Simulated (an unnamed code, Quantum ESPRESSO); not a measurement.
# YRh (Pm-3m): what goes wrong in a phonon run

What do faulty inputs do to a phonon run on YRh (Pm-3m)?

Main program and level: Quantum ESPRESSO 7.5; DFT PBEsol, scalar-relativistic, plane waves, PseudoDojo norm-conserving pseudopotentials.

**1. The starting structure**

It takes space group Pm-3m (No. 221, cubic). The conventional cell has a = 3.384 Å, b = 3.384 Å, c = 3.384 Å, α = 90.00°, β = 90.00°, γ = 90.00°. Y has 8 Rh at 2.93 Å nearest. Nearest to Rh lie 8 Y at 2.93 Å. Farther neighbours are not listed.

**2. Self-consistent run for the response**

Perturbation theory inherits every error of the wavefunctions, so the threshold is set near the limit of the arithmetic. Occupations are smeared.

The input, scf.in:

```
 &control
    calculation='scf',
    prefix='x',
    outdir='./tmp',
    pseudo_dir='./pseudo',
    tprnfor=.true.,
    tstress=.true.,
 /
 &system
    ibrav=1,
    celldm(1)=6.39436095,
    nat=2,
    ntyp=2,
    ecutwfc=88.0,
    occupations='smearing',
    smearing='mv',
    degauss=0.02,
 /
 &electrons
    conv_thr=1.0d-12,
    mixing_beta=0.7,
    electron_maxstep=100,
 /
ATOMIC_SPECIES
 Y      88.9058  Y.upf
 Rh    102.9055  Rh.upf
ATOMIC_POSITIONS crystal
 Y      0.500000000   0.500000000   0.500000000
 Rh     0.000000000   0.000000000   0.000000000
K_POINTS automatic
 12 12 12 0 0 0
```

Command:

```console
> OMP_NUM_THREADS=1 mpirun -n 4 pw.x -nk 4 -in scf.in > scf.out
```

What it wrote:

```text
[banners, grids, parts of the stress and lines that vanish by symmetry left out]
Program PWSCF v.7.5
     bravais-lattice index     =            1
     lattice parameter (alat)  =       6.3944  a.u.
[...]
kinetic-energy cutoff     =      88.0000  Ry
     charge density cutoff     =     352.0000  Ry
     scf convergence threshold =      1.0E-12
[...]
Exchange-correlation= PBESOL
                           (   1   4  10   8   0   0   0)
[...]
48 Sym. Ops., with inversion, found
[...]
number of k points=    84  Marzari-Vanderbilt smearing, width (Ry)=  0.0200
[...]
End of self-consistent calculation
[...]
the Fermi energy is    16.1258 ev
!    total energy              =    -316.11240496 Ry
[...]
convergence has been achieved in  14 iterations
[...]
atom    1 type  1   force =     0.00000000    0.00000000    0.00000000
     atom    2 type  2   force =     0.00000000    0.00000000    0.00000000
     Total force =     0.000000     Total SCF correction =     0.000000
[...]
total   stress  (Ry/bohr**3)                   (kbar)     P=        0.47
[...]
XML data file, charge density, pseudopotentials, collected wavefunctions

   JOB DONE.
```

It took 25 s on 4 MPI ranks of Arm Neoverse V2, shared host; 100 s of CPU time.

This step gave:

- volume per atom: 19.37 Å³
- pressure: 0.04700 GPa
- gap on the k-mesh: 0 eV

The cell stands at 0.047 GPa, close enough for phonons.

**3. Zone-centre response**

At q = 0 one unit cell holds all displacements; symmetry groups them into irreducible representations that are solved one by one. With smeared occupations no response to a homogeneous field can be asked.

The input, ph.in:

```
phonons
 &inputph
    prefix='x',
    outdir='./tmp',
    fildyn='g.dyn',
    tr2_ph=1.0d-18,
    alpha_mix(1)=0.4,
    nmix_ph=8,
 /
0.000000000 0.000000000 0.000000000
```

Command:

```console
> OMP_NUM_THREADS=1 mpirun -n 4 ph.x -nk 4 -in ph.in > ph.out
```

What it wrote:

```text
[banners, grids, parts of the stress and lines that vanish by symmetry left out]
[banner, memory and clock lines left out]
Program PHONON v.7.5

     ./tmp/x.save/

     IMPORTANT: XC functional enforced from input :
     Exchange-correlation= PBESOL
                           (   1   4  10   8   0   0   0)
     Any further DFT definition will be discarded
     Please, verify this is what you really want

     G-vector sticks info

     Reading collected, re-writing distributed wavefunctions in ./tmp/

     Number and degeneracy of irreps per q-point
       N         xq(1)         xq(2)         xq(3)   N irreps
       1   0.000000000   0.000000000   0.000000000       2
        3   3

     Calculation of q =    0.0000000   0.0000000   0.0000000

     phonons

     bravais-lattice index     =            1
     lattice parameter (alat)  =       6.3944  a.u.
     unit-cell volume          =     261.4517 (a.u.)^3
     number of atoms/cell      =            2
     number of atomic types    =            2
     kinetic-energy cut-off    =      88.0000  Ry
     charge density cut-off    =     352.0000  Ry
     convergence threshold     =      1.0E-18
     beta                      =       0.4000
     number of iterations used =            8
     Exchange-correlation= PBESOL
                           (   1   4  10   8   0   0   0)

     celldm(1)=    6.39436  celldm(2)=    0.00000  celldm(3)=    0.00000
     celldm(4)=    0.00000  celldm(5)=    0.00000  celldm(6)=    0.00000

     crystal axes: (cart. coord. in units of alat)
               a(1) = (  1.0000  0.0000  0.0000 )
               a(2) = (  0.0000  1.0000  0.0000 )
               a(3) = (  0.0000  0.0000  1.0000 )

     reciprocal axes: (cart. coord. in units 2 pi/alat)
               b(1) = (  1.0000  0.0000  0.0000 )
               b(2) = (  0.0000  1.0000  0.0000 )
               b(3) = (  0.0000  0.0000  1.0000 )

     Atoms inside the unit cell:

     Cartesian axes

     site n.  atom      mass           positions (alat units)
        1  Y      88.9058   tau(    1) = (    0.50000    0.50000    0.50000  )
        2  Rh    102.9055   tau(    2) = (    0.00000    0.00000    0.00000  )

     Computing dynamical matrix for
                    q = (   0.0000000   0.0000000   0.0000000 )

     49 Sym.Ops. (with q -> -q+G )

     G cutoff =  364.5669  (  29039 G-vectors)     FFT grid: ( 40, 40, 40)

     number of k points=    84  Marzari-Vanderbilt smearing, width (Ry)=  0.0200
                       cart. coord. in units 2pi/alat
        k(    1) = (   0.0000000   0.0000000   0.0000000), wk =   0.0011574
        k(    2) = (   0.0000000   0.0000000   0.0833333), wk =   0.0069444
        k(    3) = (   0.0000000   0.0000000   0.1666667), wk =   0.0069444
        [... further k-points left out ...]

     PseudoPot. # 1 for Y  read from file:
     ./pseudo/Y.upf
     Pseudo is Norm-conserving + core correction, Zval = 11.0
     Using radial grid of 1746 points,  6 beta functions with:
                l(1) =   0
                l(2) =   0
                l(3) =   1
                l(4) =   1
                l(5) =   2
                l(6) =   2

     PseudoPot. # 2 for Rh read from file:
     ./pseudo/Rh.upf
     Pseudo is Norm-conserving + core correction, Zval = 17.0
     Using radial grid of 1568 points,  6 beta functions with:
                l(1) =   0
                l(2) =   0
                l(3) =   1
                l(4) =   1
                l(5) =   2
                l(6) =   2

     Mode symmetry, O_h (m-3m)  point group:

     Atomic displacements:
     There are    2 irreducible representations

     Representation     1      3 modes -  To be done

     Representation     2      3 modes -  To be done

     Alpha used in Ewald sum =   2.8000

     Representation #   1 modes #   1   2   3

     Self-consistent Calculation
      thresh= 1.000E-02 alpha_mix =  0.400 |ddv_scf|^2 =  8.734E-06
      thresh= 2.955E-04 alpha_mix =  0.400 |ddv_scf|^2 =  1.065E-07
      thresh= 3.263E-05 alpha_mix =  0.400 |ddv_scf|^2 =  1.349E-08
      thresh= 1.161E-05 alpha_mix =  0.400 |ddv_scf|^2 =  6.417E-10
      thresh= 2.533E-06 alpha_mix =  0.400 |ddv_scf|^2 =  5.694E-12
      thresh= 2.386E-07 alpha_mix =  0.400 |ddv_scf|^2 =  2.899E-13
      thresh= 5.384E-08 alpha_mix =  0.400 |ddv_scf|^2 =  1.182E-14
      thresh= 1.087E-08 alpha_mix =  0.400 |ddv_scf|^2 =  2.162E-16
      thresh= 1.470E-09 alpha_mix =  0.400 |ddv_scf|^2 =  3.240E-18
      thresh= 1.800E-10 alpha_mix =  0.400 |ddv_scf|^2 =  1.263E-19

     End of self-consistent calculation

     Convergence has been achieved

     Representation #   2 modes #   4   5   6

     Self-consistent Calculation
      thresh= 1.000E-02 alpha_mix =  0.400 |ddv_scf|^2 =  1.274E-06
      thresh= 1.129E-04 alpha_mix =  0.400 |ddv_scf|^2 =  3.219E-08
      thresh= 1.794E-05 alpha_mix =  0.400 |ddv_scf|^2 =  3.384E-09
      thresh= 5.817E-06 alpha_mix =  0.400 |ddv_scf|^2 =  1.849E-10
      thresh= 1.360E-06 alpha_mix =  0.400 |ddv_scf|^2 =  1.023E-12
      thresh= 1.011E-07 alpha_mix =  0.400 |ddv_scf|^2 =  8.201E-14
      thresh= 2.864E-08 alpha_mix =  0.400 |ddv_scf|^2 =  1.638E-15
      thresh= 4.048E-09 alpha_mix =  0.400 |ddv_scf|^2 =  8.183E-17
      thresh= 9.046E-10 alpha_mix =  0.400 |ddv_scf|^2 =  8.245E-19

     End of self-consistent calculation

     Convergence has been achieved

     Number of q in the star =    1
     List of q in the star:
          1   0.000000000   0.000000000   0.000000000

     Diagonalizing the dynamical matrix

     q = (    0.000000000   0.000000000   0.000000000 )

 **************************************************************************
     freq (    1) =      -0.488612 [THz] =     -16.298345 [cm-1]
     freq (    2) =      -0.488612 [THz] =     -16.298345 [cm-1]
     freq (    3) =      -0.488612 [THz] =     -16.298345 [cm-1]
     freq (    4) =       4.367084 [THz] =     145.670243 [cm-1]
     freq (    5) =       4.367084 [THz] =     145.670243 [cm-1]
     freq (    6) =       4.367084 [THz] =     145.670243 [cm-1]
 **************************************************************************

     Mode symmetry, O_h (m-3m)  point group:

     freq (   1-   3) =        -16.3  [cm-1]   --> T_1u G_15  G_4- I
     freq (   4-   6) =        145.7  [cm-1]   --> T_1u G_15  G_4- I
```

It took 5.5 min on 4 MPI ranks; 22 min of CPU time.

This step gave:

```yaml
largest_acoustic_frequency_at_the_zone_centre_before_the_sum_rule: -16.3 cm⁻¹
highest_optical_zone_centre_mode_no_lo_to_term: 145.7 cm⁻¹
lowest_optical_zone_centre_mode: 145.7 cm⁻¹
```

The acoustic modes at Γ come out as far as 16.3 cm⁻¹ from zero, where they should vanish, a sizeable error of basis and grid or of the response kernel of this functional.

**4. Ground state: a cutoff far too low**

A fault is put into the input on purpose.

Edit scf.in of step 2 so:

```diff
@@ -13,3 +13,3 @@
     ntyp=2,
-    ecutwfc=88.0,
+    ecutwfc=6.0,
     occupations='smearing',
@@ -19,5 +19,5 @@
  &electrons
-    conv_thr=1.0d-12,
+    conv_thr=1.0d-10,
     mixing_beta=0.7,
-    electron_maxstep=100,
+    electron_maxstep=60,
  /
```

Command:

```console
> OMP_NUM_THREADS=1 mpirun -n 4 pw.x -nk 4 -in scf.in > scf.out
```

What it wrote:

```text
[banners, grids, parts of the stress and lines that vanish by symmetry left out]
[banner, memory and clock lines left out]
Program PWSCF v.7.5

[...]
kinetic-energy cutoff     =       6.0000  Ry
     charge density cutoff     =      24.0000  Ry
     scf convergence threshold =      1.0E-10
[...]
Exchange-correlation= PBESOL
                           (   1   4  10   8   0   0   0)
[...]
48 Sym. Ops., with inversion, found
[...]
number of k points=    84  Marzari-Vanderbilt smearing, width (Ry)=  0.0200
[...]
End of self-consistent calculation
[...]
the Fermi energy is    24.5024 ev
!    total energy              =    -275.07932036 Ry
[...]
convergence has been achieved in  11 iterations
[...]
atom    1 type  1   force =     0.00000000    0.00000000    0.00000000
     atom    2 type  2   force =     0.00000000    0.00000000    0.00000000
     Total force =     0.000000     Total SCF correction =     0.000000
[...]
total   stress  (Ry/bohr**3)                   (kbar)     P=   -18876.67
[...]
XML data file, charge density, pseudopotentials, collected wavefunctions
```

Wall time 1.2 s (4 MPI ranks).

The program raised no error, yet the settings are not those of a careful run.

The fault: a cutoff far too low; the pressure is -1888 GPa against 0.04700 GPa in the sound run.

The basis can't describe the potentials; the cutoff belongs at or above the value recommended for the files.

**5. Linear response at Γ: a cutoff far too low**

The response is run on the faulty ground state of the step before.

It starts from a fresh copy of the ground state of step 4.

The input, ph.in:

```
phonons
 &inputph
    prefix='x',
    outdir='./tmp',
    fildyn='b.dyn',
    tr2_ph=1.0d-18,
    alpha_mix(1)=0.4,
    nmix_ph=8,
    niter_ph=50,
 /
0.000000000 0.000000000 0.000000000
```

Command:

```console
> OMP_NUM_THREADS=1 mpirun -n 4 ph.x -nk 4 -in ph.in > ph.out
```

What it wrote:

```text
[banners, grids, parts of the stress and lines that vanish by symmetry left out]
[banner, memory and clock lines left out]
Program PHONON v.7.5

     ./tmp/x.save/

     IMPORTANT: XC functional enforced from input :
     Exchange-correlation= PBESOL
                           (   1   4  10   8   0   0   0)
     Any further DFT definition will be discarded
     Please, verify this is what you really want

     G-vector sticks info

     Check: negative core charge=   -0.020687
     Reading collected, re-writing distributed wavefunctions in ./tmp/

     Number and degeneracy of irreps per q-point
       N         xq(1)         xq(2)         xq(3)   N irreps
       1   0.000000000   0.000000000   0.000000000       2
        3   3

     Calculation of q =    0.0000000   0.0000000   0.0000000

     phonons

     bravais-lattice index     =            1
     lattice parameter (alat)  =       6.3944  a.u.
     unit-cell volume          =     261.4517 (a.u.)^3
     number of atoms/cell      =            2
     number of atomic types    =            2
     kinetic-energy cut-off    =       6.0000  Ry
     charge density cut-off    =      24.0000  Ry
     convergence threshold     =      1.0E-18
     beta                      =       0.4000
     number of iterations used =            8
     Exchange-correlation= PBESOL
                           (   1   4  10   8   0   0   0)

     celldm(1)=    6.39436  celldm(2)=    0.00000  celldm(3)=    0.00000
     celldm(4)=    0.00000  celldm(5)=    0.00000  celldm(6)=    0.00000

     crystal axes: (cart. coord. in units of alat)
               a(1) = (  1.0000  0.0000  0.0000 )
               a(2) = (  0.0000  1.0000  0.0000 )
               a(3) = (  0.0000  0.0000  1.0000 )

     reciprocal axes: (cart. coord. in units 2 pi/alat)
               b(1) = (  1.0000  0.0000  0.0000 )
               b(2) = (  0.0000  1.0000  0.0000 )
               b(3) = (  0.0000  0.0000  1.0000 )

     Atoms inside the unit cell:

     Cartesian axes

     site n.  atom      mass           positions (alat units)
        1  Y      88.9058   tau(    1) = (    0.50000    0.50000    0.50000  )
        2  Rh    102.9055   tau(    2) = (    0.00000    0.00000    0.00000  )

     Computing dynamical matrix for
                    q = (   0.0000000   0.0000000   0.0000000 )

     49 Sym.Ops. (with q -> -q+G )

     G cutoff =   24.8568  (    485 G-vectors)     FFT grid: (  9,  9,  9)

     number of k points=    84  Marzari-Vanderbilt smearing, width (Ry)=  0.0200
                       cart. coord. in units 2pi/alat
        k(    1) = (   0.0000000   0.0000000   0.0000000), wk =   0.0011574
        k(    2) = (   0.0000000   0.0000000   0.0833333), wk =   0.0069444
        k(    3) = (   0.0000000   0.0000000   0.1666667), wk =   0.0069444
        [... further k-points left out ...]

     PseudoPot. # 1 for Y  read from file:
     ./pseudo/Y.upf
     Pseudo is Norm-conserving + core correction, Zval = 11.0
     Using radial grid of 1746 points,  6 beta functions with:
                l(1) =   0
                l(2) =   0
                l(3) =   1
                l(4) =   1
                l(5) =   2
                l(6) =   2

     PseudoPot. # 2 for Rh read from file:
     ./pseudo/Rh.upf
     Pseudo is Norm-conserving + core correction, Zval = 17.0
     Using radial grid of 1568 points,  6 beta functions with:
                l(1) =   0
                l(2) =   0
                l(3) =   1
                l(4) =   1
                l(5) =   2
                l(6) =   2

     Mode symmetry, O_h (m-3m)  point group:

     Atomic displacements:
     There are    2 irreducible representations

     Representation     1      3 modes -  To be done

     Representation     2      3 modes -  To be done

     Alpha used in Ewald sum =   0.2000

     Representation #   1 modes #   1   2   3

     Self-consistent Calculation
      thresh= 1.000E-02 alpha_mix =  0.400 |ddv_scf|^2 =  3.181E-03
      thresh= 5.640E-03 alpha_mix =  0.400 |ddv_scf|^2 =  1.691E-03
      thresh= 4.112E-03 alpha_mix =  0.400 |ddv_scf|^2 =  1.480E-03
      thresh= 3.847E-03 alpha_mix =  0.400 |ddv_scf|^2 =  8.907E-04
      thresh= 2.984E-03 alpha_mix =  0.400 |ddv_scf|^2 =  2.192E-05
      thresh= 4.681E-04 alpha_mix =  0.400 |ddv_scf|^2 =  5.533E-06
      thresh= 2.352E-04 alpha_mix =  0.400 |ddv_scf|^2 =  1.778E-06
      thresh= 1.333E-04 alpha_mix =  0.400 |ddv_scf|^2 =  1.214E-08
      thresh= 1.102E-05 alpha_mix =  0.400 |ddv_scf|^2 =  6.785E-11
      thresh= 8.237E-07 alpha_mix =  0.400 |ddv_scf|^2 =  5.672E-12
      thresh= 2.382E-07 alpha_mix =  0.400 |ddv_scf|^2 =  1.199E-13
      thresh= 3.463E-08 alpha_mix =  0.400 |ddv_scf|^2 =  9.609E-15
      thresh= 9.803E-09 alpha_mix =  0.400 |ddv_scf|^2 =  5.317E-17
      thresh= 7.292E-10 alpha_mix =  0.400 |ddv_scf|^2 =  1.001E-17
[...]
End of self-consistent calculation

     Convergence has been achieved

     Representation #   2 modes #   4   5   6

     Self-consistent Calculation
[...]
thresh= 3.070E-06 alpha_mix =  0.400 |ddv_scf|^2 =  2.721E-11
      thresh= 5.216E-07 alpha_mix =  0.400 |ddv_scf|^2 =  2.682E-13
      thresh= 5.179E-08 alpha_mix =  0.400 |ddv_scf|^2 =  6.272E-15
      thresh= 7.919E-09 alpha_mix =  0.400 |ddv_scf|^2 =  1.018E-15
      thresh= 3.190E-09 alpha_mix =  0.400 |ddv_scf|^2 =  8.448E-18
      thresh= 2.906E-10 alpha_mix =  0.400 |ddv_scf|^2 =  1.233E-18
      thresh= 1.110E-10 alpha_mix =  0.400 |ddv_scf|^2 =  3.740E-19

     End of self-consistent calculation

     Convergence has been achieved

     Number of q in the star =    1
     List of q in the star:
          1   0.000000000   0.000000000   0.000000000

     Diagonalizing the dynamical matrix

     q = (    0.000000000   0.000000000   0.000000000 )

 **************************************************************************
     freq (    1) =      -9.783165 [THz] =    -326.331270 [cm-1]
     freq (    2) =      -9.783165 [THz] =    -326.331270 [cm-1]
     freq (    3) =      -9.783165 [THz] =    -326.331270 [cm-1]
     freq (    4) =     134.718843 [THz] =    4493.736897 [cm-1]
     freq (    5) =     134.718843 [THz] =    4493.736897 [cm-1]
     freq (    6) =     134.718843 [THz] =    4493.736897 [cm-1]
 **************************************************************************

     Mode symmetry, O_h (m-3m)  point group:

     freq (   1-   3) =       -326.3  [cm-1]   --> T_1u G_15  G_4- I
     freq (   4-   6) =       4493.7  [cm-1]   --> T_1u G_15  G_4- I
```

Elapsed: 6.3 s, on 4 MPI ranks.

The program raised no error, yet the settings are not those of a careful run.

The fault: a cutoff far too low; the modes run from -326 to 4494 cm⁻¹, where the sound run has -16 to 146 cm⁻¹.

The basis can't describe the potentials; the cutoff belongs at or above the value recommended for the files.

**6. Linear response at Γ: mixing far too strong**

A fault is put into the input on purpose.

It starts from a fresh copy of the ground state of step 2.

Edit ph.in of step 5 so:

```diff
@@ -6,4 +6,4 @@
     tr2_ph=1.0d-18,
-    alpha_mix(1)=0.4,
-    nmix_ph=8,
+    alpha_mix(1)=1.0,
+    nmix_ph=1,
     niter_ph=50,
```

What it wrote:

```text
[banners, grids, parts of the stress and lines that vanish by symmetry left out]
[banner, memory and clock lines left out]
Program PHONON v.7.5

[...]
Exchange-correlation= PBESOL
                           (   1   4  10   8   0   0   0)
[...]
kinetic-energy cut-off    =      88.0000  Ry
     charge density cut-off    =     352.0000  Ry
     convergence threshold     =      1.0E-18
[...]
Exchange-correlation= PBESOL
                           (   1   4  10   8   0   0   0)
[...]
q = (   0.0000000   0.0000000   0.0000000 )
     49 Sym.Ops. (with q -> -q+G )
     G cutoff =  364.5669  (  29039 G-vectors)     FFT grid: ( 40, 40, 40)
     number of k points=    84  Marzari-Vanderbilt smearing, width (Ry)=  0.0200
[...]
Mode symmetry, O_h (m-3m)  point group:
[...]
Representation #   1 modes #   1   2   3
[...]
thresh= 8.610E-09 alpha_mix =  1.000 |ddv_scf|^2 =  9.766E-16
      thresh= 3.125E-09 alpha_mix =  1.000 |ddv_scf|^2 =  5.616E-16
```

The job ended after 4 min (4 MPI ranks).

The run was cut off at its time limit.

The fault: mixing far too strong.

Full mixing can make the response oscillate; 0.3 to 0.7 is the usual range.

**7. Outcome**

```yaml
a_cutoff_far_too_low_pw_x: ran to the end; the pressure is -1888 GPa against 0.04700 GPa in the sound run
a_cutoff_far_too_low_ph_x: ran to the end; the modes run from -326 to 4494 cm⁻¹, where the sound run has -16 to 146 cm⁻¹
mixing_far_too_strong_ph_x: cut off at the time limit
```

What this shows: It runs on without an error for a cutoff far too low; there the results, not the exit status, have to be read. With mixing far too strong the run met its time limit without a result.

[Host names and launcher messages were left out of these logs when they were recorded.]

[Logs are printed without paths, hosts, clocks, repeated set-up lines and the standing remarks that a program may print on its own settings, such as how far it seeks lower states.]

[Hosts, paths, dates, database ids (printed as entryN), source tags and the programs' standing remarks are cut or masked in the printed files.]
